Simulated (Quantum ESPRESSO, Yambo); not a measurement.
A series of runs on AlN (P6_3mc).

The database entry behind the starting cell differs from later determinations by our own check (inner coordinate u about 0.002 short), so it need not match the best structure at ambient conditions.

```
Al N
1.0
     3.11300    0.00000    0.00000
    -1.55650    2.69594    0.00000
     0.00000    0.00000    4.98100
Al N
2 2
Direct
  0.33333 0.66667 0.00000
  0.66667 0.33333 0.50000
  0.33333 0.66667 0.38000
  0.66667 0.33333 0.88000
```

The cell and positions come from the Crystallography Open Database and are kept as given unless a step says otherwise.

G0W0 on PBE (3×3×4 mesh, Godby-Needs plasmon pole) with the screening cutoff raised and the other setting held. Program: Yambo 5.3.0.

| run | 1000 × cutoff^(−3/2) (eV^(−3/2)) | G0W0 gap (eV) |
| --- | --- | --- |
| 132 bands, screening to 442.2 eV | 0.1075 | 5.556 |
| 132 bands, screening to 285.7 eV | 0.2071 | 5.555 |
| 132 bands, screening to 142.9 eV | 0.5854 | 5.527 |
| 132 bands, screening to 88.4 eV | 1.203 | 5.366 |

**Question.** Fit the values against 1000 × cutoff^(−3/2) by a straight line and predict the withheld run, 132 bands, screening to 353.7 eV (1000 × cutoff^(−3/2) = 0.1503). How good is the prediction?

Least squares: the means are x = 0.5258 and y = 5.501 eV; Σ(x − x̄)(y − ȳ) = -0.13 and Σ(x − x̄)² = 0.7389, so the slope is -0.1759.

G0W0: 5.594 −0.1759 x eV, with an r.m.s. residual of 0.022 eV. It predicts 5.567 eV; the run gave 5.555 eV, a miss of −0.012 eV, 6 % of the range of the series. The prediction is good.

With all rows in place the slope between neighbours lies between -0.2608 and -0.002432, so the series is no line and its intercept is not to be trusted; the two rows nearest to it give 5.560 eV.

Bands and cutoff are coupled, so one setting never gives the basis limit.

Limits: not at the basis limit; coarse k mesh.

Measured cost of this study's runs, whether or not they are used above (PBE, AlN, 4 atoms, cutoff 72 Ry), all on 4 MPI ranks of Arm Neoverse V1, shared host:

| program | run | k-mesh | bands | wall time |
| --- | --- | --- | --- | --- |
| Quantum ESPRESSO's pw.x | SCF | 6×6×4 | – | 5.6 s |
| Quantum ESPRESSO's pw.x | states at fixed density | 3×3×4 | 501 | 87 s |

Each time is that of one step. Some steps read the files of earlier runs, which need not all be listed here.

[Paths, hosts, dates, memory and timing lines, banners, echoed tables and standing remarks are left out of the program output.]

[Logs are printed without paths, hosts, clocks, repeated set-up lines and the standing remarks that a program may print on its own settings, such as how far it seeks lower states.]

[Runs of the session that timed out or met a known fault of the program may be left out.]

[Hosts, paths, dates, database ids (printed as entryN), source tags and the programs' standing remarks are cut or masked in the printed files.]

[This study's Quantum ESPRESSO runs used version 7.5.]
